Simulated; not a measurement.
# Charge state +1 of H_i (bond centre, by O) in Li3VO4 (Pmn2_1)

How does the lattice of Li3VO4 (Pmn2_1) respond to H_i (bond centre, by O) at charge +1, and which states lie at the filling edge? The model is a cell of 96 host atoms with 1 H put in.

Program: an electronic-structure code. Level of theory: plane-wave PAW DFT, PBEsol; relaxation and single points of a defect supercell at fixed charge in a uniform background. Results are calculated unless marked as measured.

## 1. Set-up

The cell holds 97 atoms: 36 Li, 12 V, 48 O and 1 H. Cell: a = 13.690 Å, b = 8.299 Å, c = 9.843 Å, α = 90.0°, β = 90.0°, γ = 115.9°. It derives from Li3VO4 (space group Pmn2_1). Nearest the centre at fractional (0.456, 0.299, 0.278): H97 at 0.00 Å, O38 at 0.85 Å, V23 at 0.86 Å, O47 at 2.14 Å, O41 at 2.17 Å, O34 at 2.18 Å, Li59 at 2.45 Å, Li8 at 2.45 Å. The cell carries charge +1.

Known beforehand: the electronic dielectric constant, (3.25, 3.13, 3.33), and the static one, (6.65, 6.29, 7.70), from a response run on this crystal (DFPT, PBEsol) at that run's own cell.

The cell's shortest repeat is 8.3 Å.

## 2. Relaxing the atoms, PBEsol

Each atom starts 0.03 Å or so off its site in a random direction. Forces are taken at the zone centre alone. The cell holds 1 electron fewer than the neutral one, with a uniform background that keeps it neutral on the whole.

The input, qp1.relax_smeared/input.yaml:

```yaml
crystal:
  lattice:
    - [12.57202433, 5.41796067, 0.0]
    - [-6.28601216, 5.41796067, 0.0]
    - [0.0, 0.0, 4.92165736]
  atoms:
    - { symbol: Li, position: [0.30519943, 0.3629107, 0.01017889] }
    - { symbol: Li, position: [0.63853277, 0.02957736, 0.01017889] }
    - { symbol: Li, position: [0.9718661, 0.69624403, 0.01017889] }
    - { symbol: Li, position: [0.19480057, 0.1370893, 0.51017889] }
    - { symbol: Li, position: [0.5281339, 0.80375597, 0.51017889] }
    - { symbol: Li, position: [0.86146723, 0.47042264, 0.51017889] }
    - { symbol: Li, position: [0.02645935, 0.30543052, 0.51017889] }
    - { symbol: Li, position: [0.35979268, 0.97209719, 0.51017889] }
    - { symbol: Li, position: [0.69312601, 0.63876385, 0.51017889] }
    - { symbol: Li, position: [0.14020732, 0.52790281, 0.01017889] }
    - { symbol: Li, position: [0.47354065, 0.19456948, 0.01017889] }
    - { symbol: Li, position: [0.80687399, 0.86123615, 0.01017889] }
    - { symbol: Li, position: [0.22218713, 0.94437426, 0.01067531] }
    - { symbol: Li, position: [0.55552046, 0.61104092, 0.01067531] }
    - { symbol: Li, position: [0.8888538, 0.27770759, 0.01067531] }
    - { symbol: Li, position: [0.27781287, 0.55562574, 0.51067531] }
    - { symbol: Li, position: [0.6111462, 0.22229241, 0.51067531] }
    - { symbol: Li, position: [0.94447954, 0.88895908, 0.51067531] }
    - { symbol: V, position: [0.05662797, 0.11325594, 0.00105316] }
    - { symbol: V, position: [0.38996131, 0.77992261, 0.00105316] }
    - { symbol: V, position: [0.72329464, 0.44658928, 0.00105316] }
    - { symbol: V, position: [0.11003869, 0.72007739, 0.50105316] }
    - { symbol: V, position: [0.44337203, 0.38674406, 0.50105316] }
    - { symbol: V, position: [0.77670536, 0.05341072, 0.50105316] }
    - { symbol: O, position: [0.18156442, 0.13831558, 0.11050514] }
    - { symbol: O, position: [0.51489775, 0.80498224, 0.11050514] }
    - { symbol: O, position: [0.84823108, 0.47164891, 0.11050514] }
    - { symbol: O, position: [0.05754708, 0.11509415, 0.65365622] }
    - { symbol: O, position: [0.39088041, 0.78176082, 0.65365622] }
    - { symbol: O, position: [0.72421374, 0.44842749, 0.65365622] }
    - { symbol: O, position: [0.03168891, 0.28819108, 0.11050514] }
    - { symbol: O, position: [0.36502225, 0.95485775, 0.11050514] }
    - { symbol: O, position: [0.69835558, 0.62152441, 0.11050514] }
    - { symbol: O, position: [0.31843558, 0.36168442, 0.61050514] }
    - { symbol: O, position: [0.65176892, 0.02835109, 0.61050514] }
    - { symbol: O, position: [0.98510225, 0.69501776, 0.61050514] }
    - { symbol: O, position: [0.13497775, 0.54514225, 0.61050514] }
    - { symbol: O, position: [0.46831109, 0.21180892, 0.61050514] }
    - { symbol: O, position: [0.80164442, 0.87847559, 0.61050514] }
    - { symbol: O, position: [0.210336, 0.92067199, 0.60904324] }
    - { symbol: O, position: [0.54366933, 0.58733866, 0.60904324] }
    - { symbol: O, position: [0.87700266, 0.25400533, 0.60904324] }
    - { symbol: O, position: [0.289664, 0.57932801, 0.10904324] }
    - { symbol: O, position: [0.62299734, 0.24599467, 0.10904324] }
    - { symbol: O, position: [0.95633067, 0.91266134, 0.10904324] }
    - { symbol: O, position: [0.10911959, 0.71823918, 0.15365622] }
    - { symbol: O, position: [0.44245292, 0.38490585, 0.15365622] }
    - { symbol: O, position: [0.77578626, 0.05157251, 0.15365622] }
  supercell: [1, 1, 2]
  defects:
    - { interstitial: { symbol: H, position: [0.456089, 0.29912, 0.278028] } }
total_charge: 1
basis:
  ecutwfc: 420
  xc_grid: 2
hamiltonian:
  xc: pbesol
kpoints:
  mp_grid: { grid: [1, 1, 1] }
scf:
  occupations: { method: fermi_dirac, width: 0.01 }
  max_iter: 100
output:
  forces: true
  charged_corrections: { epsilon: [3.25, 3.13, 3.33], static_epsilon: [6.65, 6.29, 7.7] }
relax:
  f_tol: 0.01
  max_steps: 80
  random_displacement: { amplitude: 0.03, seed: 7 }
checkpoint:
  write: "../qp1.relax_smeared.run"
  compress: false
  write_wavefunctions: true
  write_every: 100000
```

The run is started by

```sh
dft run input.yaml --threads 4 --pin off --max-ram 7536MiB --backend cpu --events-out ev --progress --plain --runs-dir out
```

Numbers of over 12 decimals in the logs are rounded to 6 here.

The program printed:

```text
[... repeated set-up lines and file paths are left out, and long positions are rounded to six places ...]
Engine: dft, x86_64-unknown-linux-gnu
Pseudopotentials: kind: paw
Pseudopotential: Li, paw, valence charge 3, recommended cutoff 420 eV (normal), Li.paw
Pseudopotential: V, paw, valence charge 13, recommended cutoff 420 eV (normal), V.paw
Pseudopotential: O, paw, valence charge 6, recommended cutoff 420 eV (normal), O.paw
Pseudopotential: H, paw, valence charge 1, recommended cutoff 420 eV (normal), H.paw
Functional definition: PBEsol
  exchange = pbesol_x
  correlation = pbesol_c
Crystal: 97 atoms, lattice volume = 1005.712 Å³
Basis set: ecut = 420 eV, 19633 PW (Γ), exchange–correlation on 192×120×144 points (8 copies of the dense FFT grid, shifted against one another)
Bands: 373, of which v1, the nominal top of the filled ones, is band 276 counted from 1 (275 counted from 0)
Symmetry: 1 space group operations
k-points: 1
Non-local potential: Li, projectors of the file, l = 0: 3, l = 1: 2, l = 2: 1
Non-local potential: V, projectors of the file, l = 0: 3, l = 1: 2, l = 2: 3, l = 3: 1
Non-local potential: O, projectors of the file, l = 0: 2, l = 1: 2, l = 2: 1
Non-local potential: H, projectors of the file, l = 0: 2, l = 1: 1
PAW form: soft (Blöchl's): semilocal exchange-correlation on the pseudo side does not see the compensation charge
PAW frozen core: V, regenerated for the run's functional, and the local potential with it (the file was generated under x = pbe(κ = 0.804, μ = 0.219515), c = pbe(β = 0.066725))
PAW frozen core: O, regenerated for the run's functional, and the local potential with it (the file was generated under x = pbe(κ = 0.804, μ = 0.219515), c = pbe(β = 0.066725))
PAW one-centre angular grid: Li, 110 points (default); XC on 64 Gauss nodes
PAW one-centre angular grid: V, 590 points (default); XC on 64 Gauss nodes
PAW one-centre angular grid: O, 110 points (default); XC on 64 Gauss nodes
PAW one-centre angular grid: H, 110 points (default); XC on 64 Gauss nodes
Initial density: superposition of atomic densities (neutral atoms scaled as one to the charged cell's electrons: chi_scale 0, normalization atom), corrected by the library's trained network
Initial wavefunctions: pseudopotential atomic-orbital guess
Functional: x = pbesol(κ = 0.804, μ = 0.123457), c = pbesol(β = 0.046)
SCF iter   1: F=—  HF=-68965.194102 eV  |F-HF|=—  |Δ(HF+E_count)|=         —  Δρ=2.17e-2  dr2=6.17e0  ethr=1.77e-3  ⟨swp⟩=6.0  Hψ=1513  notcnv=0
preconditioner: auto → Resta (q_TF=auto, 2.469 Å⁻¹)  ε∞=4.8  [insulator: Δε(μ)=3.357 eV  Ē_g=11.757 eV  σ=0.010 eV  W_gap=1.00  n_scr=264 (ndim 8)  ℏωp=22.9 eV  f_vac=0.044  D(μ)=0.00/eV (n_scr^D=0)  ε∞_Penn≈4.8]
SCF iter   2: F=—  HF=-68964.434602 eV  |F-HF|=—  |Δ(HF+E_count)|=   7.60e-1  Δρ=1.88e-2  dr2=4.36e0  ethr=1.12e-3  ⟨swp⟩=3.0  Hψ=629  notcnv=0  defer=92
SCF iter   3: F=—  HF=-68963.894021 eV  |F-HF|=—  |Δ(HF+E_count)|=   5.41e-1  Δρ=5.79e-3  dr2=6.97e-1  ethr=7.89e-4  ⟨swp⟩=3.0  Hψ=698  notcnv=0  defer=92
SCF iter   4: F=—  HF=-68963.729336 eV  |F-HF|=—  |Δ(HF+E_count)|=   1.65e-1  Δρ=3.43e-3  dr2=2.86e-1  ethr=1.26e-4  ⟨swp⟩=3.0  Hψ=565  notcnv=0  defer=92
SCF iter   5: F=—  HF=-68963.668283 eV  |F-HF|=—  |Δ(HF+E_count)|=   6.11e-2  Δρ=3.02e-3  dr2=1.38e-1  ethr=5.17e-5  ⟨swp⟩=3.0  Hψ=701  notcnv=0  defer=93
SCF iter   6: F=—  HF=-68963.643091 eV  |F-HF|=—  |Δ(HF+E_count)|=   2.52e-2  Δρ=1.24e-3  dr2=2.05e-2  ethr=2.51e-5  ⟨swp⟩=3.0  Hψ=564  notcnv=0  defer=93
SCF iter   7: F=—  HF=-68963.638944 eV  |F-HF|=—  |Δ(HF+E_count)|=   4.15e-3  Δρ=5.66e-4  dr2=3.06e-3  ethr=3.71e-6  ⟨swp⟩=2.0  Hψ=625  notcnv=0  defer=93
SCF iter   8: F=—  HF=-68963.639154 eV  |F-HF|=—  |Δ(HF+E_count)|=   2.11e-4  Δρ=4.69e-4  dr2=2.56e-3  ethr=5.55e-7  ⟨swp⟩=2.0  Hψ=548  notcnv=0  defer=93
SCF iter   9: F=—  HF=-68963.638931 eV  |F-HF|=—  |Δ(HF+E_count)|=   2.24e-4  Δρ=1.30e-4  dr2=1.78e-4  ethr=4.64e-7  ⟨swp⟩=2.0  Hψ=496  notcnv=0  defer=93
SCF iter  10: F=—  HF=-68963.639706 eV  |F-HF|=—  |Δ(HF+E_count)|=   7.75e-4  Δρ=7.57e-5  dr2=5.88e-5  ethr=3.22e-8  ⟨swp⟩=2.0  Hψ=472  notcnv=0  defer=93
SCF iter  11: F=—  HF=-68963.639716 eV  |F-HF|=—  |Δ(HF+E_count)|=   1.06e-5  Δρ=3.58e-5  dr2=1.33e-5  ethr=1.06e-8  ⟨swp⟩=2.0  Hψ=470  notcnv=0  defer=93
SCF iter  12: F=—  HF=-68963.639721 eV  |F-HF|=—  |Δ(HF+E_count)|=   5.20e-6  Δρ=2.23e-5  dr2=5.64e-6  ethr=2.40e-9  ⟨swp⟩=2.0  Hψ=551  notcnv=0  defer=93
SCF iter  13: F=-68963.639721 eV  HF=-68963.639721 eV  |F-HF|=7.19e-7  |Δ(HF+E_count)|=   6.30e-8  Δρ=1.14e-5  dr2=1.56e-6  ethr=4.53e-10  ⟨swp⟩=3.0  Hψ=917  notcnv=0
SCF 1 converged in 13 iterations: F = -68963.639721 eV  dr2 = 1.56e-6
  greatest PAW one-centre occupation: 1.009 electrons in one spin orbital (limit 2), on the V atom at site 22 (counted from 0), in its partial waves of l = 1
relax step   1: F+E_penalty+E_count = -68963.63972074 eV  Δ(F+E_penalty+E_count) = +0.000e0 eV  max|allowed force component| = 5.203e1 eV/Å  Δτ_max = 0.0000 Å  (13 SCF iters, dr2 threshold 2.50e-6 eV, accepted)
[... the SCF cycles and remarks between the steps are left out from here to the last step ...]
relax step   2: F+E_penalty+E_count = -68972.88369124 eV  Δ(F+E_penalty+E_count) = -9.244e0 eV  max|allowed force component| = 1.759e1 eV/Å  Δτ_max = 0.1631 Å  (8 SCF iters, dr2 threshold 1.00e-4 eV, accepted)
relax step   3: F+E_penalty+E_count = -68975.90586630 eV  Δ(F+E_penalty+E_count) = -3.022e0 eV  max|allowed force component| = 7.691e0 eV/Å  Δτ_max = 0.1741 Å  (8 SCF iters, dr2 threshold 1.00e-4 eV, accepted)
relax step   4: F+E_penalty+E_count = -68977.28295144 eV  Δ(F+E_penalty+E_count) = -1.377e0 eV  max|allowed force component| = 2.369e0 eV/Å  Δτ_max = 0.1965 Å  (8 SCF iters, dr2 threshold 1.00e-4 eV, accepted)
relax step   5: F+E_penalty+E_count = -68977.67266464 eV  Δ(F+E_penalty+E_count) = -3.897e-1 eV  max|allowed force component| = 1.905e0 eV/Å  Δτ_max = 0.2000 Å  (7 SCF iters, dr2 threshold 1.00e-4 eV, accepted)
relax step   6: F+E_penalty+E_count = -68978.00209833 eV  Δ(F+E_penalty+E_count) = -3.294e-1 eV  max|allowed force component| = 2.218e0 eV/Å  Δτ_max = 0.1951 Å  (7 SCF iters, dr2 threshold 1.00e-4 eV, accepted)
relax step   7: F+E_penalty+E_count = -68978.41310994 eV  Δ(F+E_penalty+E_count) = -4.110e-1 eV  max|allowed force component| = 2.424e0 eV/Å  Δτ_max = 0.1973 Å  (7 SCF iters, dr2 threshold 1.00e-4 eV, accepted)
relax step   8: F+E_penalty+E_count = -68979.11556576 eV  Δ(F+E_penalty+E_count) = -7.025e-1 eV  max|allowed force component| = 2.848e0 eV/Å  Δτ_max = 0.1957 Å  (8 SCF iters, dr2 threshold 1.00e-4 eV, accepted)
relax step   9: F+E_penalty+E_count = -68979.90397391 eV  Δ(F+E_penalty+E_count) = -7.884e-1 eV  max|allowed force component| = 2.412e0 eV/Å  Δτ_max = 0.1948 Å  (7 SCF iters, dr2 threshold 1.00e-4 eV, accepted)
relax step  10: F+E_penalty+E_count = -68980.35973470 eV  Δ(F+E_penalty+E_count) = -4.558e-1 eV  max|allowed force component| = 1.609e0 eV/Å  Δτ_max = 0.1949 Å  (8 SCF iters, dr2 threshold 1.00e-4 eV, accepted)
relax step  11: F+E_penalty+E_count = -68980.65798266 eV  Δ(F+E_penalty+E_count) = -2.982e-1 eV  max|allowed force component| = 9.099e-1 eV/Å  Δτ_max = 0.2000 Å  (8 SCF iters, dr2 threshold 1.00e-4 eV, accepted)
relax step  12: F+E_penalty+E_count = -68980.74704369 eV  Δ(F+E_penalty+E_count) = -8.906e-2 eV  max|allowed force component| = 2.011e-1 eV/Å  Δτ_max = 0.1557 Å  (8 SCF iters, dr2 threshold 1.00e-4 eV, accepted)
relax step  13: F+E_penalty+E_count = -68980.76148962 eV  Δ(F+E_penalty+E_count) = -1.445e-2 eV  max|allowed force component| = 1.341e-1 eV/Å  Δτ_max = 0.0329 Å  (8 SCF iters, dr2 threshold 2.53e-6 eV, accepted)
relax step  14: F+E_penalty+E_count = -68980.76488218 eV  Δ(F+E_penalty+E_count) = -3.393e-3 eV  max|allowed force component| = 1.508e-1 eV/Å  Δτ_max = 0.0346 Å  (8 SCF iters, dr2 threshold 1.12e-6 eV, accepted)
relax step  15: F+E_penalty+E_count = -68980.76757800 eV  Δ(F+E_penalty+E_count) = -2.696e-3 eV  max|allowed force component| = 1.693e-1 eV/Å  Δτ_max = 0.0273 Å  (6 SCF iters, dr2 threshold 1.01e-5 eV, accepted)
relax step  16: F+E_penalty+E_count = -68980.76864484 eV  Δ(F+E_penalty+E_count) = -1.067e-3 eV  max|allowed force component| = 3.342e-2 eV/Å  Δτ_max = 0.0251 Å  (5 SCF iters, dr2 threshold 2.87e-5 eV, accepted)
relax step  17: F+E_penalty+E_count = -68980.76864788 eV  Δ(F+E_penalty+E_count) = -3.035e-6 eV  max|allowed force component| = 3.323e-2 eV/Å  Δτ_max = 0.0000 Å  (6 SCF iters, accepted)
relax step  18: F+E_penalty+E_count = -68980.76827268 eV  Δ(F+E_penalty+E_count) = +3.752e-4 eV  max|allowed force component| = 2.966e-2 eV/Å  Δτ_max = 0.0160 Å  (9 SCF iters, rejected (line search))
SCF iter   1: F=—  HF=-68980.767714 eV  |F-HF|=—  |Δ(HF+E_count)|=         —  Δρ=4.29e-4  dr2=1.73e-3  ethr=2.62e-6  ⟨swp⟩=4.0  Hψ=796  notcnv=0  defer=93
SCF iter   2: F=—  HF=-68980.767496 eV  |F-HF|=—  |Δ(HF+E_count)|=   2.18e-4  Δρ=2.70e-4  dr2=4.99e-4  ethr=3.13e-7  ⟨swp⟩=2.0  Hψ=511  notcnv=0  defer=93
SCF iter   3: F=—  HF=-68980.767452 eV  |F-HF|=—  |Δ(HF+E_count)|=   4.40e-5  Δρ=1.39e-4  dr2=1.69e-4  ethr=9.04e-8  ⟨swp⟩=2.0  Hψ=492  notcnv=0  defer=93
SCF iter   4: F=—  HF=-68980.767510 eV  |F-HF|=—  |Δ(HF+E_count)|=   5.81e-5  Δρ=1.09e-4  dr2=1.32e-4  ethr=3.05e-8  ⟨swp⟩=2.0  Hψ=488  notcnv=0  defer=93
SCF iter   5: F=—  HF=-68980.767519 eV  |F-HF|=—  |Δ(HF+E_count)|=   9.51e-6  Δρ=2.15e-5  dr2=6.35e-6  ethr=2.40e-8  ⟨swp⟩=2.0  Hψ=418  notcnv=0  defer=93
SCF iter   6: F=—  HF=-68980.769023 eV  |F-HF|=—  |Δ(HF+E_count)|=   1.50e-3  Δρ=1.32e-5  dr2=1.71e-6  ethr=1.15e-9  ⟨swp⟩=3.0  Hψ=545  notcnv=0  defer=93
SCF iter   7: F=—  HF=-68980.769023 eV  |F-HF|=—  |Δ(HF+E_count)|=   4.35e-8  Δρ=5.85e-6  dr2=3.00e-7  ethr=3.11e-10  ⟨swp⟩=2.0  Hψ=492  notcnv=0  defer=93
SCF iter   8: F=—  HF=-68980.769023 eV  |F-HF|=—  |Δ(HF+E_count)|=   6.97e-8  Δρ=3.44e-6  dr2=1.16e-7  ethr=1.81e-11  ⟨swp⟩=4.0  Hψ=931  notcnv=0
SCF iter   9: F=-68980.769023 eV  HF=-68980.769023 eV  |F-HF|=5.68e-10  |Δ(HF+E_count)|=   1.72e-8  Δρ=1.10e-6  dr2=1.28e-8  ethr=1.81e-11  ⟨swp⟩=3.0  Hψ=853  notcnv=0
SCF 19 converged in 9 iterations: F = -68980.769023 eV  dr2 = 1.28e-8
relax step  19: F+E_penalty+E_count = -68980.76902275 eV  Δ(F+E_penalty+E_count) = -3.749e-4 eV  max|allowed force component| = 7.253e-3 eV/Å  Δτ_max = 0.0080 Å  (9 SCF iters, accepted)
NSCF: frozen V_eff on 1 k-points
the band table was solved once a step of the walk had ended and its energy, with any forces and stress, was formed, with the checks that follow a solve (1367 applications of the Hamiltonian). They found nothing against the state; [...]
SCF converged after 9 iterations
Free energy (F): -68980.769023 eV
Harris-Foulkes:  -68980.769023 eV  (|F-HF|=5.68e-10)
Internal energy: -68980.769023 eV  (E = F + TS)
E sigma→0 (E₀):  -68980.769023 eV
Fermi energy:    4.789725 eV
--- Per-component energies (eV) ---
  E_band       = -7397.222113
  E_kinetic    = 13254.384625
  E_local      = -43682.330596  (includes V_loc(G=0)·N_el)
  E_nonlocal   = 539.446484
  E_hartree    = 16962.065118
  E_xc         = -5450.739917
  E_vxc        = -6983.465755  (∫ρ·V_xc dr)
  E_paw        = -21022.061502  (= ΣΔE_a)
  E_vpaw       = -4449.508947  (= ΣTr[D̂ρ^β])
  E_aug_tail   = 0.120984  (compensation charges beyond the density's cutoff)
  E_ewald      = -29585.144188
  E_core_change = 3.489969  (= ΣΔE_core)
  E_smearing   = -0.000000  (= −TS)
  E_closure    = -0.000000  (closes the sum)
  E_deformation_potential = 15.049533  (in the stress; not in F)
  Σ components = -68980.769023   (vs F -68980.769023, Δ=0.00e0)
--- Forces (eV/Å), atoms counted from 1 ---
  atom   1  Li     0.00077950    -0.00108954     0.00064454
  atom   2  Li    -0.00074375     0.00108454     0.00160582
  [... 5 atoms left out ...]
  atom   8  Li     0.00062328     0.00335058    -0.00412644
  [... 2 atoms left out ...]
  atom  11  Li     0.00131963     0.00079985    -0.00131544
  [... 5 atoms left out ...]
  atom  17  Li     0.00107569     0.00319520     0.00050082
  [... 5 atoms left out ...]
  atom  23  V      0.00475903     0.00082163    -0.00010956
  [... 10 atoms left out ...]
  atom  34  O      0.00103153    -0.00092524    -0.00111779
  [... 3 atoms left out ...]
  atom  38  O     -0.00350834    -0.00185631     0.00725337
  [... 2 atoms left out ...]
  atom  41  O     -0.00097373     0.00017896     0.00041137
  [... 5 atoms left out ...]
  atom  47  O      0.00044737    -0.00121389    -0.00107967
  [... 11 atoms left out ...]
  atom  59  Li    -0.00031690     0.00050418     0.00232451
  [... 37 atoms left out ...]
  atom  97  H     -0.00162311    -0.00207608    -0.00681808
  max |Σ_I F_I| component: 7.17e-6 eV/Å
--- Charged-cell corrections in eV (Makov–Payne, q = +1.000 e, ε = [6.650, 6.290, 7.700]) ---
  F (periodic)     = -68980.769023  (uncorrected; the corrections below are reported, never added to it)
  E_corr1          = +0.283349  (monopole, q²α_M/2ε̄L, of the cell on which ε is isotropic)
  F Makov-Payne    = -68980.485673  (F + E_corr1; no measured alignment; for a localised charge, not one spread in a band: unchecked)
  no potential alignment in this run, which stands beside a crystal: run the host's input off dft write-host-input, and read the two finished runs by dft place-levels (neither reads a slab, a wire or a sheet, whose cell leaves a vacuum)
--- Band table (eV) ---
  k-point 0: bands = ["-60.4036", "-59.8866", "-59.7889", "-59.7607", [... 365 left out ...] "13.7895", "13.8051", "13.8304", "13.8681"]
--- Relaxed structure (19 steps of the walk, 18 accepted, 0 SCFs on fresh bases) ---
  F+E_penalty+E_count = -68980.76902275 eV   max|allowed force component| = 7.253e-3 eV/Å
  atoms:
    - { symbol: Li, position: [0.300330, 0.364868, -0.002325] }
    - { symbol: Li, position: [0.636686, 0.032186, 0.008525] }
    [... 5 atoms left out ...]
    - { symbol: Li, position: [0.352606, 0.958480, 0.253069] }
    [... 2 atoms left out ...]
    - { symbol: Li, position: [0.466683, 0.191573, -0.012224] }
    [... 5 atoms left out ...]
    - { symbol: Li, position: [0.639669, 0.231390, 0.276148] }
    [... 5 atoms left out ...]
    - { symbol: V, position: [0.443350, 0.395274, 0.244016] }
    [... 10 atoms left out ...]
    - { symbol: O, position: [0.320832, 0.361497, 0.304446] }
    [... 3 atoms left out ...]
    - { symbol: O, position: [0.476396, 0.205984, 0.282050] }
    [... 2 atoms left out ...]
    - { symbol: O, position: [0.542817, 0.588689, 0.301817] }
    [... 5 atoms left out ...]
    - { symbol: O, position: [0.441346, 0.395258, 0.073603] }
    [... 11 atoms left out ...]
    - { symbol: Li, position: [0.475490, 0.191990, 0.510872] }
    [... 37 atoms left out ...]
    - { symbol: H, position: [0.514402, 0.201926, 0.193948] }
```

Wall time 2.6 min (4 threads of Intel Xeon Platinum 8259CL at 2.50GHz (Skylake/Cascade Lake), shared host); peak memory 1.6 GiB; 9.2 min of CPU time.

Relaxation path:

| step | energy less that of the first step (eV) | largest force component (eV/Å) |
| --- | --- | --- |
| 1 | 0.0000 | 52.0318 |
| 2 | -9.2440 | 17.5943 |
| 3 | -12.2661 | 7.6907 |
| 4 | -13.6432 | 2.3690 |
| 5 | -14.0329 | 1.9046 |
| 6 | -14.3624 | 2.2176 |
| 7 | -14.7734 | 2.4242 |
| 8 | -15.4758 | 2.8481 |
| 9 | -16.2643 | 2.4120 |
| 10 | -16.7200 | 1.6088 |
| 11 | -17.0183 | 0.9099 |
| 12 | -17.1073 | 0.2011 |
| 13 | -17.1218 | 0.1341 |
| 14 | -17.1252 | 0.1508 |
| 15 | -17.1279 | 0.1693 |
| 16 | -17.1289 | 0.0334 |
| 17 | -17.1289 | 0.0332 |
| 18 | -17.1286 | 0.0297 |
| 19 | -17.1293 | 0.0073 |

Relaxation step 18 was tried and not accepted.

The atoms that moved most (Å, from the sites as typed, ahead of the random displacement, the mean shift of all atoms taken out):

| atom | dx | dy | dz | length |
| --- | --- | --- | --- | --- |
| H97 | 1.342 | -0.209 | -0.828 | 1.590 |
| Li17 | 0.299 | 0.205 | 0.205 | 0.416 |
| O38 | 0.136 | 0.013 | -0.228 | 0.266 |
| O44 | -0.139 | -0.071 | 0.182 | 0.240 |
| Li11 | -0.070 | -0.052 | -0.170 | 0.191 |
| O78 | -0.043 | -0.097 | 0.086 | 0.137 |
| O30 | 0.005 | 0.115 | 0.043 | 0.123 |
| V21 | -0.066 | -0.062 | 0.078 | 0.119 |

The largest force component ends at 0.0073 eV/Å, within the tolerance of 0.01 eV/Å. The energy fell by 17.13 eV, counted from the randomly displaced start.

Neighbours of H97 at the end:

| atom | distance (Å) |
| --- | --- |
| O38 | 1.019 |
| O44 | 1.701 |
| Li17 | 1.813 |
| Li11 | 2.122 |
| V23 | 2.265 |
| Li8 | 2.327 |
| O47 | 2.526 |
| O32 | 2.564 |

(Part 1 of 2 ends here.)

[Logs are printed without paths, hosts, clocks, repeated set-up lines and the standing remarks that a program may print on its own settings, such as how far it seeks lower states.]

[Hosts, paths, dates, database ids (printed as entryN), source tags and the programs' standing remarks are cut or masked in the printed files.]

[A defect's name tells the site on which it was built; relaxed atoms can leave that site.]

[For some hosts the program warned that the k-mesh of the response run may be too coarse for force constants and the static dielectric constant; such warnings are not shown here.]
